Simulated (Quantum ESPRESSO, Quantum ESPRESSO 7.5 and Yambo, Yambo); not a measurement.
## Converging GW for BaO2 (Cmmm) in Yambo

What does each rung of G0W0 on BaO2 (Cmmm) buy?

Main program and level: Quantum ESPRESSO 7.5 and Yambo 5.3.0; LDA and many-body steps on it, plane waves.

Most raw output is cut from this account.

## 1. Set-up

Symmetry: Cmmm, No. 65, orthorhombic system. The conventional cell has a = 3.875 Å, b = 7.921 Å, c = 3.664 Å, α = 90.00°, β = 90.00°, γ = 90.00°. Nearest to Ba lie 8 O at 2.77 Å. Nearest to O lie 1 O at 1.52 Å and 4 Ba at 2.77 Å. Farther neighbours and most contacts between anions are not listed.

The cell and positions are those that the Materials Project relaxed with its own functionals (PBE, PBE+U or r2SCAN), kept fixed. Spin-orbit coupling is left out unless a step names it.

## 2. Empty states on the mesh, 4×4×4 mesh, 178 bands

This step: Quantum ESPRESSO 7.5; DFT, LDA, plane waves, norm-conserving pseudopotentials.

The sums over transitions need many empty states on a uniform mesh; this step solves for them.

File pw.in:

```
&control
  calculation = 'nscf'
  prefix = 'x'
  outdir = 'o'
  pseudo_dir = 'pseudo'
/
&system
  ibrav = 0
  nat = 3
  ntyp = 2
  ecutwfc = 72.0
  nbnd = 178
  force_symmorphic = .true.
/
&electrons
  conv_thr = 1e-9
  electron_maxstep = 80
  diago_full_acc = .true.
  diago_thr_init = 5e-6
/
ATOMIC_SPECIES
  Ba 137.33 Ba.upf
  O 15.999 O.upf
CELL_PARAMETERS angstrom
  1.9377000000 -3.9604690000 0.0000000000
  1.9377000000 3.9604690000 0.0000000000
  0.0000000000 0.0000000000 3.6637400000
ATOMIC_POSITIONS crystal
  Ba 0.0000000000 0.0000000000 0.0000000000
  O 0.4038530000 0.5961470000 0.5000000000
  O 0.5961470000 0.4038530000 0.5000000000
K_POINTS automatic
  4 4 4 0 0 0
```

Started as:

```sh
$ OMP_NUM_THREADS=1 mpirun -n 4 pw.x -nk 4 -in pw.in > pw.out
```

It took 33 s on 4 MPI ranks of Arm Neoverse V2, shared host; peak memory 0.45 GiB.

This step gave:

```
gap                                                           : 2.208 eV
k of the valence top                                          : -0.5, -0.5, -0.5
k of the conduction bottom                                    : 0, 0, 0
least direct gap                                              : 2.353 eV
k points computed                                             : 21
lowest point of the top converged band, above the valence top : 109.2004 eV
```

On this mesh the gap is 2.208 eV.

The density comes from a self-consistent run that is not shown.

## 3. Conversion and set-up

This step: Yambo 5.3.0; conversion and set-up on LDA, plane waves, norm-conserving pseudopotentials.

The states are converted to the many-body program's format and the q mesh is built.

Started as:

```sh
$ (cd o/x.save; p2y > p2y.log; mv SAVE ../..); yambo > setup.log
```

## 4. 31 bands, 61.2 eV

Now the one-shot GW correction: screening in the RPA, then the self-energy of the levels asked for.

This step: G0W0 on LDA, plane waves, norm-conserving pseudopotentials.

File gw1.in:

```
HF_and_locXC
gw0
dyson
ppa
em1d
rim_cut
RandQpts= 1000000
RandGvec= 1 RL
EXXRLvcs= 72 Ry
VXCRLvcs= 288 Ry
Chimod= "HARTREE"
% BndsRnXp
 1 | 31 |
%
NGsBlkXp= 4.5 Ry
% LongDrXp
 1 | 1 | 1 |
%
% GbndRnge
 1 | 31 |
%
DysSolver= "n"
ExtendOut
PPAPntXp= 27.21138 eV
% QPkrange
 21 | 21 | 10 | 13 |
 1 | 1 | 10 | 13 |
%
```

Started as:

```sh
$ OMP_NUM_THREADS=1 mpirun -n 4 yambo -F gw1.in -J gw1 -C gw1 > gw1.log
```

Hardware: 4 MPI ranks.

Numbers from this step:

```yaml
g0w0_gap_on_the_points_computed: 4.353 eV
starting_gap_on_the_mesh: 2.208 eV
k_of_the_valence_top: -0.5, -0.5, -0.5
k_of_the_conduction_bottom: 0, 0, 0
least_direct_g0w0_gap_on_the_computed_points: 4.582 eV
z_at_the_valence_top: 0.7795
z_at_the_conduction_bottom: 0.8601
```

The gap on the mesh goes from 2.21 eV to 4.35 eV, a correction of +2.15 eV.

## 5. 79 bands, 115.6 eV

gw2.in, as its differences from gw1.in of step 4:

```diff
@@ -12,5 +12,5 @@
 % BndsRnXp
- 1 | 31 |
+ 1 | 79 |
 %
-NGsBlkXp= 4.5 Ry
+NGsBlkXp= 8.5 Ry
 % LongDrXp
@@ -19,3 +19,3 @@
 % GbndRnge
- 1 | 31 |
+ 1 | 79 |
 %
```

Started as:

```sh
$ OMP_NUM_THREADS=1 mpirun -n 4 yambo -F gw2.in -J gw2 -C gw2 > gw2.log
```

Hardware: 4 MPI ranks.

This step gave:

* G0W0 gap on the points computed: 4.027 eV
* starting gap on the mesh: 2.208 eV
* k of the valence top: -0.5, -0.5, -0.5
* k of the conduction bottom: 0, 0, 0
* least direct G0W0 gap on the computed points: 4.204 eV
* Z at the valence top: 0.7740
* Z at the conduction bottom: 0.8569

Against G0W0 in Yambo (4×4×4 mesh, 31 bands, screening to 61.2 eV, Godby-Needs plasmon pole), the gap moves by −0.327 eV.

## 6. 178 bands, 176.9 eV

gw3.in, as its differences from gw2.in of step 5:

```diff
@@ -12,5 +12,5 @@
 % BndsRnXp
- 1 | 79 |
+ 1 | 178 |
 %
-NGsBlkXp= 8.5 Ry
+NGsBlkXp= 13 Ry
 % LongDrXp
@@ -19,3 +19,3 @@
 % GbndRnge
- 1 | 79 |
+ 1 | 178 |
 %
```

Started as:

```sh
$ OMP_NUM_THREADS=1 mpirun -n 4 yambo -F gw3.in -J gw3 -C gw3 > gw3.log
```

Numbers from this step:

```
G0W0 gap on the points computed              : 4.117 eV
starting gap on the mesh                     : 2.208 eV
k of the valence top                         : -0.5, -0.5, -0.5
k of the conduction bottom                   : 0, 0, 0
least direct G0W0 gap on the computed points : 4.294 eV
```

Against G0W0 in Yambo (4×4×4 mesh, 79 bands, screening to 115.6 eV, Godby-Needs plasmon pole), the gap moves by +0.091 eV.

## 7. The runs together

```tsv
run	mesh	bands	screening cutoff (eV)	DFT gap (eV)	gap on the mesh (eV)	direct (eV)
31 bands, 61.2 eV	4×4×4	31	61.2	2.208	4.353	4.582
79 bands, 115.6 eV	4×4×4	79	115.6	2.208	4.027	4.204
178 bands, 176.9 eV	4×4×4	178	176.9	2.208	4.117	4.294
```

## 8. What came out

| Property | Result |
| --- | --- |
| 31 bands, 61.2 eV | 4.353 eV |
| 79 bands, 115.6 eV | 4.027 eV |
| 178 bands, 176.9 eV | 4.117 eV |
| known limits | not at the basis limit; no spin-orbit coupling; coarse k mesh |

From the first rung to the last the gap moves by −0.24 eV. The gap turns back along the series, so no limit is drawn from it. In the G0W0 runs levels were corrected at 2 k points alone, so a gap called «on the mesh» is the least over those, and an edge elsewhere would be missed. The 4×4×4 mesh is coarse for this cell, which bears on the long-range parts of exchange and screening. The many-body steps are scalar-relativistic: spin-orbit coupling is not in them.

[Paths, hosts, dates, memory and timing lines, banners, echoed tables and standing remarks are left out of the program output.]

[Logs are printed without paths, hosts, clocks, repeated set-up lines and the standing remarks that a program may print on its own settings, such as how far it seeks lower states.]

[Runs of the session that timed out or met a known fault of the program may be left out.]

[Hosts, paths, dates, database ids (printed as entryN), source tags and the programs' standing remarks are cut or masked in the printed files.]
